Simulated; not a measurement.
## V_N-Sb_Al (+2) in a 54-atom cell of AlN (F-43m)

One charge state (+2) of a complex in AlN (F-43m), run in a cell of 54 host atoms with 1 site emptied and Sb put on another atom's site.

Program: an electronic-structure code. Level of theory: plane-wave PAW DFT, r2SCAN; relaxation and single points of a defect supercell at fixed charge in a uniform background. Results are calculated unless marked as measured.

## 1. Set-up

The cell holds 53 atoms: 26 Al, 26 N and 1 Sb. Cell: a = 9.269 Å, b = 9.269 Å, c = 9.269 Å, α = 60.0°, β = 60.0°, γ = 60.0°. It derives from AlN (space group F-43m). Nearest the centre at fractional (0.375, 0.375, 0.542): Sb28 at 0.95 Å, Al27 at 2.38 Å, Al32 at 2.38 Å, Al44 at 2.38 Å, N24 at 2.38 Å, N12 at 2.38 Å, N29 at 2.38 Å, N16 at 3.23 Å. The cell carries charge +2.

Coordinates:

```xyz
53
Lattice="0.0000 6.5542 6.5542 6.5542 0.0000 6.5542 6.5542 6.5542 0.0000" Properties=species:S:1:pos:R:3 pbc="T T T"
Al    0.0000    0.0000    0.0000
N     1.0924    1.0924    1.0924
Al    2.1847    2.1847    0.0000
N     3.2771    3.2771    1.0924
Al    4.3695    4.3695    0.0000
N     5.4618    5.4618    1.0924
Al    2.1847    0.0000    2.1847
N     3.2771    1.0924    3.2771
Al    4.3695    2.1847    2.1847
N     5.4618    3.2771    3.2771
Al    6.5542    4.3695    2.1847
N     7.6466    5.4618    3.2771
Al    4.3695    0.0000    4.3695
N     5.4618    1.0924    5.4618
Al    6.5542    2.1847    4.3695
N     7.6466    3.2771    5.4618
Al    8.7389    4.3695    4.3695
N     9.8313    5.4618    5.4618
Al    0.0000    2.1847    2.1847
N     1.0924    3.2771    3.2771
Al    2.1847    4.3695    2.1847
N     3.2771    5.4618    3.2771
Al    4.3695    6.5542    2.1847
N     5.4618    7.6466    3.2771
Al    2.1847    2.1847    4.3695
N     3.2771    3.2771    5.4618
Al    4.3695    4.3695    4.3695
Sb    6.5542    6.5542    4.3695
N     7.6466    7.6466    5.4618
Al    4.3695    2.1847    6.5542
N     5.4618    3.2771    7.6466
Al    6.5542    4.3695    6.5542
N     7.6466    5.4618    7.6466
Al    8.7389    6.5542    6.5542
N     9.8313    7.6466    7.6466
Al    0.0000    4.3695    4.3695
N     1.0924    5.4618    5.4618
Al    2.1847    6.5542    4.3695
N     3.2771    7.6466    5.4618
Al    4.3695    8.7389    4.3695
N     5.4618    9.8313    5.4618
Al    2.1847    4.3695    6.5542
N     3.2771    5.4618    7.6466
Al    4.3695    6.5542    6.5542
N     5.4618    7.6466    7.6466
Al    6.5542    8.7389    6.5542
N     7.6466    9.8313    7.6466
Al    4.3695    4.3695    8.7389
N     5.4618    5.4618    9.8313
Al    6.5542    6.5542    8.7389
N     7.6466    7.6466    9.8313
Al    8.7389    8.7389    8.7389
N     9.8313    9.8313    9.8313
```

Known beforehand: the electronic dielectric constant, 4.64, and the static one, 8.51, computed on the host (DFPT, PBEsol, on the r2SCAN cell), and a cell off the functional's own equilibrium shifts the ionic part.

The cell's shortest repeat is 9.3 Å.

Spin is on, and the cell's moment is fixed at 1 μB.

## 2. Relaxation, r2SCAN

Each atom starts 0.05 Å or so off its site in a random direction: a symmetric start keeps its symmetry, and would miss off-centre moves and Jahn–Teller distortions. Forces are taken at one point at (¼, ¼, ¼). The cell holds 2 electrons fewer than the neutral one, with a uniform background that keeps it neutral on the whole. The electron count is odd, so at least one spin is unpaired; this run locks the moment at 1 μB.

Input file qp2_M1.relax/input.yaml:

```yaml
crystal:
  lattice:
    - [0.0, 6.55418986, 6.55418986]
    - [6.55418986, 0.0, 6.55418986]
    - [6.55418986, 6.55418986, 0.0]
  atoms:
    - { symbol: Al, position: [0.0, 0.0, 0.0] }
    - { symbol: "N", position: [0.08333333, 0.08333333, 0.08333333] }
    - { symbol: Al, position: [0.0, 0.0, 0.33333333] }
    - { symbol: "N", position: [0.08333333, 0.08333333, 0.41666667] }
    - { symbol: Al, position: [0.0, 0.0, 0.66666667] }
    - { symbol: "N", position: [0.08333333, 0.08333333, 0.75] }
    - { symbol: Al, position: [0.0, 0.33333333, 0.0] }
    - { symbol: "N", position: [0.08333333, 0.41666667, 0.08333333] }
    - { symbol: Al, position: [0.0, 0.33333333, 0.33333333] }
    - { symbol: "N", position: [0.08333333, 0.41666667, 0.41666667] }
    - { symbol: Al, position: [0.0, 0.33333333, 0.66666667] }
    - { symbol: "N", position: [0.08333333, 0.41666667, 0.75] }
    - { symbol: Al, position: [0.0, 0.66666667, 0.0] }
    - { symbol: "N", position: [0.08333333, 0.75, 0.08333333] }
    - { symbol: Al, position: [0.0, 0.66666667, 0.33333333] }
    - { symbol: "N", position: [0.08333333, 0.75, 0.41666667] }
    - { symbol: Al, position: [0.0, 0.66666667, 0.66666667] }
    - { symbol: "N", position: [0.08333333, 0.75, 0.75] }
    - { symbol: Al, position: [0.33333333, 0.0, 0.0] }
    - { symbol: "N", position: [0.41666667, 0.08333333, 0.08333333] }
    - { symbol: Al, position: [0.33333333, 0.0, 0.33333333] }
    - { symbol: "N", position: [0.41666667, 0.08333333, 0.41666667] }
    - { symbol: Al, position: [0.33333333, 0.0, 0.66666667] }
    - { symbol: "N", position: [0.41666667, 0.08333333, 0.75] }
    - { symbol: Al, position: [0.33333333, 0.33333333, 0.0] }
    - { symbol: "N", position: [0.41666667, 0.41666667, 0.08333333] }
    - { symbol: Al, position: [0.33333333, 0.33333333, 0.33333333] }
    - { symbol: Sb, position: [0.33333333, 0.33333333, 0.66666667] }
    - { symbol: "N", position: [0.41666667, 0.41666667, 0.75] }
    - { symbol: Al, position: [0.33333333, 0.66666667, 0.0] }
    - { symbol: "N", position: [0.41666667, 0.75, 0.08333333] }
    - { symbol: Al, position: [0.33333333, 0.66666667, 0.33333333] }
    - { symbol: "N", position: [0.41666667, 0.75, 0.41666667] }
    - { symbol: Al, position: [0.33333333, 0.66666667, 0.66666667] }
    - { symbol: "N", position: [0.41666667, 0.75, 0.75] }
    - { symbol: Al, position: [0.66666667, 0.0, 0.0] }
    - { symbol: "N", position: [0.75, 0.08333333, 0.08333333] }
    - { symbol: Al, position: [0.66666667, 0.0, 0.33333333] }
    - { symbol: "N", position: [0.75, 0.08333333, 0.41666667] }
    - { symbol: Al, position: [0.66666667, 0.0, 0.66666667] }
    - { symbol: "N", position: [0.75, 0.08333333, 0.75] }
    - { symbol: Al, position: [0.66666667, 0.33333333, 0.0] }
    - { symbol: "N", position: [0.75, 0.41666667, 0.08333333] }
    - { symbol: Al, position: [0.66666667, 0.33333333, 0.33333333] }
    - { symbol: "N", position: [0.75, 0.41666667, 0.41666667] }
    - { symbol: Al, position: [0.66666667, 0.33333333, 0.66666667] }
    - { symbol: "N", position: [0.75, 0.41666667, 0.75] }
    - { symbol: Al, position: [0.66666667, 0.66666667, 0.0] }
    - { symbol: "N", position: [0.75, 0.75, 0.08333333] }
    - { symbol: Al, position: [0.66666667, 0.66666667, 0.33333333] }
    - { symbol: "N", position: [0.75, 0.75, 0.41666667] }
    - { symbol: Al, position: [0.66666667, 0.66666667, 0.66666667] }
    - { symbol: "N", position: [0.75, 0.75, 0.75] }
  host:
    repeats: [3, 3, 3]
    atoms:
      - { symbol: Al, position: [0.0, 0.0, 0.0] }
      - { symbol: "N", position: [0.25, 0.25, 0.25] }
total_charge: 2
basis:
  ecutwfc: 500
  xc_grid: 2
hamiltonian:
  xc: r2scan
  pseudopotentials: { kind: paw, paw: { folder: soft_1 } }
kpoints:
  mp_grid: { grid: [1, 1, 1], shift: [0.25, 0.25, 0.25] }
magnetization:
  spin_polarized: true
  initial_magnetization: 1
  spin_locking: { lock_magnetization: hard }
scf:
  occupations: { method: fixed }
  max_iter: 60
output:
  forces: true
  charged_corrections:
    epsilon: 4.64
    static_epsilon: 8.51
    defect_position: [0.375, 0.375, 0.541667]
relax:
  f_tol: 0.02
  max_steps: 80
  random_displacement: { amplitude: 0.05, seed: 7190 }
checkpoint:
  write: "../qp2_M1.relax.run"
  compress: false
  write_wavefunctions: true
  write_every: 100000
```

Run with:

```
$ dft run input.yaml --threads 4 --pin off --max-ram 7536MiB --backend cpu --events-out ev --progress --plain --runs-dir out
```

Numbers of over 12 decimals in the logs are rounded to 6 here.

What it wrote:

```text
[... repeated set-up lines and file paths are left out, and long positions are rounded to six places ...]
Warning: This run holds its total moment fixed (magnetization.spin_locking.lock_magnetization: hard) and mixes its density by anderson or broyden (scf.mixing.algorithm, typed or taken by auto). [...]
Engine: dft, x86_64-unknown-linux-gnu
Pseudopotentials: kind: paw
Pseudopotential: Al, paw, valence charge 3, recommended cutoff 500 eV (meta_gga), soft_1/Al.paw
Pseudopotential: N, paw, valence charge 5, recommended cutoff 500 eV (meta_gga), soft_1/N.paw
Pseudopotential: Sb, paw, valence charge 15, recommended cutoff 500 eV (meta_gga), soft_1/Sb.paw
Functional definition: r2SCAN
  parameter k0 = 0.174
  parameter k1 = 0.065
  parameter a1 = 4.9479
  exchange = r2scan_x(k0 = k0, k1 = k1, a1 = a1)
  correlation = r2scan_c
Crystal: 53 atoms, lattice volume = 563.102 Å³
Basis set: ecut = 500 eV, 14331 PW (Γ), exchange–correlation on 144×144×144 points (8 copies of the dense FFT grid, shifted against one another)
Bands: 164, of which v1, the nominal top of the filled ones, is band 111 counted from 1 (110 counted from 0)
Symmetry: 1 space group operations
k-points: 1
Non-local potential: Al, projectors of the file, l = 0: 2, l = 1: 2, l = 2: 1
Non-local potential: N, projectors of the file, l = 0: 2, l = 1: 2, l = 2: 1
Non-local potential: Sb, projectors of the file, l = 0: 2, l = 1: 2, l = 2: 2, l = 3: 1
PAW form: soft (Blöchl's): semilocal exchange-correlation on the pseudo side does not see the compensation charge
PAW frozen core: Al, regenerated for the run's functional (the file was generated under x = pbe(κ = 0.804, μ = 0.219515), c = pbe(β = 0.066725))
PAW frozen core: N, regenerated for the run's functional (the file was generated under x = pbe(κ = 0.804, μ = 0.219515), c = pbe(β = 0.066725))
PAW frozen core: Sb, regenerated for the run's functional (the file was generated under x = pbe(κ = 0.804, μ = 0.219515), c = pbe(β = 0.066725))
PAW one-centre angular grid: Al, 302 points (default); XC on 160 Gauss nodes
PAW one-centre angular grid: N, 302 points (default); XC on 160 Gauss nodes
PAW one-centre angular grid: Sb, 590 points (default); XC on 160 Gauss nodes
Initial density: superposition of atomic densities (chi_scale 0.1, normalization cell, long waves kept (reshape's long-wave potential 0.16 eV rms))
Starting moments: Σ|m| = 1 μB on 53 of 53 sites
Initial wavefunctions: pseudopotential atomic-orbital guess
Functional: x = r2scan, c = r2scan; τ floored in thin density (d = 2e-4 eV/Å³)
SCF iter   1: F=—  HF=-30680.730450 eV  |F-HF|=—  |Δ(HF+E_count)|=         —  Δρ=7.26e-2 (↑7.17e-2 ↓7.26e-2)  dr2=1.47e2  dr2_τ=3.88e0  dr2_m=5.42e-2  M=1.000 μB ∫|m|=1.012 μB  β_m=1.20  ethr=3.10e-3  ⟨swp⟩=4.0  Hψ=1122  notcnv=0  defer=100
preconditioner: auto → Resta (q_TF=auto, 2.334 Å⁻¹)  ε∞=3.2  [insulator: Δε(μ)=0.634 eV  Ē_g=15.180 eV  n_scr=112 (ndim 8)  ℏωp=22.7 eV  f_vac=0.000  ε∞_Penn≈3.2]
spin=Collinear: Resta preconditioning applied to the charge; magnetization (m = ρ↑ − ρ↓) channel mixes plain (no charge-response kernel on spin).
SCF iter   2: F=—  HF=-30650.807488 eV  |F-HF|=—  |Δ(HF+E_count)|=    2.99e1  Δρ=3.65e-2 (↑3.65e-2 ↓3.62e-2)  dr2=3.81e1  dr2_τ=3.26e-1  dr2_m=1.77e-3  M=1.000 μB ∫|m|=1.119 μB  β_m=1.20  ethr=3.10e-3  ⟨swp⟩=3.0  Hψ=571  notcnv=0  defer=102  κ⁻¹=1.0e0(r=1)
SCF iter   3: F=—  HF=-30645.788585 eV  |F-HF|=—  |Δ(HF+E_count)|=    5.02e0  Δρ=1.80e-2 (↑1.80e-2 ↓1.80e-2)  dr2=4.56e0  dr2_τ=4.66e-2  dr2_m=5.10e-4  M=1.000 μB ∫|m|=1.173 μB  β_m=1.20  ethr=3.10e-3  ⟨swp⟩=3.0  Hψ=569  notcnv=0  defer=103  κ⁻¹=5.6e-2(r=2)
SCF iter   4: F=—  HF=-30646.229152 eV  |F-HF|=—  |Δ(HF+E_count)|=   4.41e-1  Δρ=1.20e-2 (↑1.20e-2 ↓1.20e-2)  dr2=1.69e0  dr2_τ=2.33e-2  dr2_m=1.15e-4  M=1.000 μB ∫|m|=1.171 μB  β_m=1.20  ethr=2.07e-3  ⟨swp⟩=2.0  Hψ=348  notcnv=0  defer=103  κ⁻¹=5.5e-3(r=3)
SCF iter   5: F=—  HF=-30646.386063 eV  |F-HF|=—  |Δ(HF+E_count)|=   1.57e-1  Δρ=1.46e-3 (↑1.44e-3 ↓1.46e-3)  dr2=2.52e-2  dr2_τ=6.43e-4  dr2_m=2.42e-4  M=1.000 μB ∫|m|=1.159 μB  β_m=1.20  ethr=7.64e-4  ⟨swp⟩=3.0  Hψ=457  notcnv=0  defer=103  κ⁻¹=6.2e-5(r=4)
SCF iter   6: F=—  HF=-30646.389170 eV  |F-HF|=—  |Δ(HF+E_count)|=   3.11e-3  Δρ=8.34e-4 (↑8.34e-4 ↓8.09e-4)  dr2=8.33e-3  dr2_τ=1.14e-4  dr2_m=1.15e-4  M=1.000 μB ∫|m|=1.163 μB  β_m=1.20  ethr=1.14e-5  ⟨swp⟩=3.0  Hψ=459  notcnv=0  defer=103  κ⁻¹=3.9e-5(r=5)
SCF iter   7: F=—  HF=-30646.391385 eV  |F-HF|=—  |Δ(HF+E_count)|=   2.21e-3  Δρ=3.13e-4 (↑2.91e-4 ↓3.13e-4)  dr2=1.34e-3  dr2_τ=1.84e-5  dr2_m=1.23e-5  M=1.000 μB ∫|m|=1.164 μB  β_m=1.20  ethr=3.77e-6  ⟨swp⟩=2.0  Hψ=553  notcnv=0  defer=103  κ⁻¹=7.8e-6(r=6)
SCF iter   8: F=—  HF=-30646.391946 eV  |F-HF|=—  |Δ(HF+E_count)|=   5.61e-4  Δρ=1.14e-4 (↑1.08e-4 ↓1.14e-4)  dr2=2.50e-4  dr2_τ=2.07e-6  dr2_m=3.07e-6  M=1.000 μB ∫|m|=1.161 μB  β_m=1.20  ethr=6.05e-7  ⟨swp⟩=2.0  Hψ=421  notcnv=0  defer=103  κ⁻¹=2.3e-6(r=7)
SCF iter   9: F=—  HF=-30646.391987 eV  |F-HF|=—  |Δ(HF+E_count)|=   4.16e-5  Δρ=5.44e-5 (↑5.44e-5 ↓5.16e-5)  dr2=6.05e-5  dr2_τ=8.09e-7  dr2_m=3.93e-7  M=1.000 μB ∫|m|=1.161 μB  β_m=1.20  ethr=1.13e-7  ⟨swp⟩=2.0  Hψ=455  notcnv=0  defer=103  κ⁻¹=2.8e-7(r=8)
[...]
relax step   7: F+E_penalty+E_count = -30649.19907769 eV  Δ(F+E_penalty+E_count) = +3.541e-3 eV  max|allowed force component| = 1.024e-1 eV/Å  Δτ_max = 0.0595 Å  (12 SCF iters, rejected (line search))
[...]
relax step   8: F+E_penalty+E_count = -30649.20426172 eV  Δ(F+E_penalty+E_count) = -1.643e-3 eV  max|allowed force component| = 1.725e-2 eV/Å  Δτ_max = 0.0292 Å  (12 SCF iters, accepted)
NSCF: frozen V_eff on 1 k-points
the band table was solved once a step of the walk had ended and its energy, with any forces and stress, was formed, with the checks that follow a solve (1904 applications of the Hamiltonian). They found nothing against the state; [...]
iter 1 solved again at ethr=1.00e-12 eV; its pass at ethr=3.10e-3 eV (dr2=2.17e-9 eV) is discarded
SCF iter   1: F=—  HF=-30649.204262 eV  |F-HF|=—  |Δ(HF+E_count)|=         —  Δρ=4.51e-7 (↑4.51e-7 ↓4.01e-7)  dr2=2.17e-9  dr2_τ=2.19e-11  dr2_m=5.95e-11  M=1.000 μB ∫|m|=1.167 μB  β_m=1.20  ethr=1.00e-12  ⟨swp⟩=2.0  Hψ=1038  notcnv=0
SCF iter   2: F=-30649.204262 eV  HF=-30649.204262 eV  |F-HF|=5.75e-10  |Δ(HF+E_count)|=  5.28e-10  Δρ=3.09e-7 (↑3.09e-7 ↓2.91e-7)  dr2=1.16e-9  dr2_τ=6.80e-12  dr2_m=5.07e-12  M=1.000 μB ∫|m|=1.167 μB  ethr=1.00e-12  ⟨swp⟩=2.5  Hψ=548  notcnv=0
SCF 9 converged in 2 iterations: F = -30649.204262 eV  dr2 = 1.16e-9
NSCF: frozen V_eff on 1 k-points
the band table was solved once a step of the walk had ended and its energy, with any forces and stress, was formed, with the checks that follow a solve (1285 applications of the Hamiltonian). They found nothing against the state; [...]
SCF converged after 2 iterations
Stability not checked: this state was not tested for a lower state beside it, because the mixer in use, unlike msr1, does not test its closes by its own steps (another_mixer; see scf.mixing.algorithm and scf.lower_state_search)
Magnetization: 1.0000 μB (111.0000 up, 110.0000 down)
Absolute magnetization: 1.1695 μB (∫|ρ↑−ρ↓|, with the PAW one-centre terms)
Spin contamination: 0.0085 ħ² per cell (⟨S²⟩ above its minimum at these occupations)
Per-site moments (μB) at R_I (Å): [(0.000156779, 0.778149), (-0.000385182, 0.773352), (0.00047539, 0.776920), [... 50 left out ...]
Free energy (F): -30649.204262 eV
Harris-Foulkes:  -30649.204262 eV  (|F-HF|=5.75e-10)
Internal energy: -30649.204262 eV  (E = F + TS)
E sigma→0 (E₀):  -30649.204262 eV
Fermi energy:    9.637374 (↑ 9.637374, ↓ 6.984083) eV
--- Per-component energies (eV) ---
  E_band       = 142.352227
  E_kinetic    = 4247.108506
  E_local      = -7484.221867  (includes V_loc(G=0)·N_el)
  E_nonlocal   = 1522.191964
  E_hartree    = 2916.524526
  E_xc         = -2575.431362
  E_vxc        = -3133.067455  (∫ρ·V_xc dr)
  E_paw        = -20296.891951  (= ΣΔE_a)
  E_vpaw       = -1010.072402  (= ΣTr[D̂ρ^β])
  E_aug_tail   = -0.000123  (compensation charges beyond the density's cutoff)
  E_vtau       = 167.364538  (kinetic-family band-sum trace: ∫τ·v_τ [+ j·A + Jᵃ·Aᵃ] dr)
  E_ewald      = -8976.658517
  E_core_change = -1.825438  (= ΣΔE_core)
  E_smearing   = -0.000000  (= −TS)
  E_closure    = -0.000000  (closes the sum)
  E_deformation_potential = 34.732446  (in the stress; not in F)
  Σ components = -30649.204262   (vs F -30649.204262, Δ=0.00e0)
--- Forces (eV/Å), atoms counted from 1 ---
  atom   1  Al     0.00600579    -0.00306321     0.00348457
  atom   2  N     -0.00108303    -0.00531138    -0.00151727
  [... 9 atoms left out ...]
  atom  12  N      0.00491921     0.00200887    -0.00137302
  [... 11 atoms left out ...]
  atom  24  N     -0.00635251     0.01103115     0.00676599
  [... 2 atoms left out ...]
  atom  27  Al    -0.01152221     0.00497248     0.00139262
  atom  28  Sb     0.01750096     0.00330488    -0.01314350
  atom  29  N     -0.01230284    -0.00425689    -0.00017006
  [... 2 atoms left out ...]
  atom  32  Al    -0.00735954     0.01410222     0.00376552
  atom  33  N      0.00284370    -0.00778506     0.00009986
  atom  34  Al     0.00603962     0.00119192     0.00317068
  [... 9 atoms left out ...]
  atom  44  Al    -0.00602385    -0.00659058     0.01317742
  [... 1 atom left out ...]
  atom  46  Al    -0.00430030     0.00380619     0.00164072
  [... 7 atoms left out ...]
  max |Σ_I F_I| component: 1.33e-2 eV/Å
--- Charged-cell corrections in eV (Makov–Payne, q = +2.000 e, ε = 8.510) ---
  F (periodic)     = -30649.204262  (uncorrected; the corrections below are reported, never added to it)
  E_corr1          = +1.183667  (monopole, q²α_M/2εL)
  F Makov-Payne    = -30648.020595  (F + E_corr1; no measured alignment; for a localised charge, not one spread in a band: unchecked)
  no potential alignment in this run, which stands beside a crystal: run the host's input off dft write-host-input, and read the two finished runs by dft place-levels (neither reads a slab, a wire or a sheet, whose cell leaves a vacuum)
--- Band table (eV) ---
  k-point 0 ↑: bands = ["-21.8992", "-21.8930", "-21.7946", "-21.7773", [... 156 left out ...] "18.1517", "18.4873", "18.5782", "18.5955"]
  k-point 0 ↓: bands = ["-21.8611", "-21.8359", "-21.7551", "-21.7367", [... 156 left out ...] "18.1737", "18.5272", "18.6233", "18.6281"]
--- Relaxed structure (8 steps of the walk, 7 accepted, 0 SCFs on fresh bases) ---
  F+E_penalty+E_count = -30649.20426172 eV   max|allowed force component| = 1.725e-2 eV/Å
  atoms:
    - { symbol: Al, position: [-0.000511, -0.001747, 0.000717] }
    - { symbol: N, position: [0.083173, 0.081964, 0.084996] }
    [... 9 atoms left out ...]
    - { symbol: N, position: [0.077908, 0.416876, 0.752819] }
    [... 11 atoms left out ...]
    - { symbol: N, position: [0.418049, 0.075904, 0.753322] }
    [... 2 atoms left out ...]
    - { symbol: Al, position: [0.331100, 0.330720, 0.321313] }
    - { symbol: Sb, position: [0.346562, 0.344266, 0.643040] }
    - { symbol: N, position: [0.421233, 0.420467, 0.761146] }
    [... 2 atoms left out ...]
    - { symbol: Al, position: [0.327534, 0.685154, 0.322305] }
    - { symbol: N, position: [0.416500, 0.746055, 0.417904] }
    - { symbol: Al, position: [0.331939, 0.671987, 0.668142] }
    [... 9 atoms left out ...]
    - { symbol: Al, position: [0.686043, 0.326656, 0.322655] }
    [... 1 atom left out ...]
    - { symbol: Al, position: [0.672900, 0.331103, 0.668210] }
    [... 7 atoms left out ...]
```

The job ended after 2.3 min (4 threads of Intel Xeon Platinum 8223CL at 3.00GHz (Skylake/Cascade Lake), shared host; peak memory 1.9 GiB).

Step by step:

| step | energy less that of the first step (eV) | largest force component (eV/Å) |
| --- | --- | --- |
| 1 | 0.0000 | 3.6773 |
| 2 | -2.3429 | 0.9264 |
| 3 | -2.5297 | 1.1685 |
| 4 | -2.7781 | 0.3825 |
| 5 | -2.8092 | 0.0546 |
| 6 | -2.8106 | 0.0346 |
| 7 | -2.8071 | 0.1024 |
| 8 | -2.8123 | 0.0172 |

Relaxation step 7 was tried and not accepted.

The atoms that moved most (Å, from the sites as typed, ahead of the random displacement, the mean shift of all atoms taken out):

| atom | dx | dy | dz | length |
| --- | --- | --- | --- | --- |
| Sb28 | -0.078 | -0.070 | 0.157 | 0.188 |
| N29 | 0.103 | 0.101 | 0.053 | 0.154 |
| Al32 | 0.054 | -0.112 | 0.081 | 0.149 |
| Al44 | -0.108 | 0.055 | 0.082 | 0.147 |
| Al27 | -0.091 | -0.095 | -0.033 | 0.136 |
| Al25 | 0.033 | 0.033 | -0.036 | 0.059 |
| Al34 | 0.050 | -0.001 | 0.024 | 0.055 |
| Al46 | 0.001 | 0.049 | 0.025 | 0.055 |

The largest force component ends at 0.0172 eV/Å, within the tolerance of 0.02 eV/Å. The energy fell by 2.81 eV, counted from the randomly displaced start.

Neighbours of the ideal centre at the end:

| atom | distance (Å) |
| --- | --- |
| Sb28 | 0.770 |
| N12 | 2.422 |
| N24 | 2.435 |
| Al27 | 2.518 |
| Al32 | 2.525 |
| Al44 | 2.530 |
| N29 | 2.532 |
| N33 | 3.198 |
| N45 | 3.204 |
| N16 | 3.214 |
| N39 | 3.222 |
| N10 | 3.226 |
| N22 | 3.227 |

(Part 1 of 2 ends here.)

[Logs are printed without paths, hosts, clocks, repeated set-up lines and the standing remarks that a program may print on its own settings, such as how far it seeks lower states.]

[Hosts, paths, dates, database ids (printed as entryN), source tags and the programs' standing remarks are cut or masked in the printed files.]

[A defect's name tells the site on which it was built; relaxed atoms can leave that site.]

[For some hosts the program warned that the k-mesh of the response run may be too coarse for force constants and the static dielectric constant; such warnings are not shown here.]
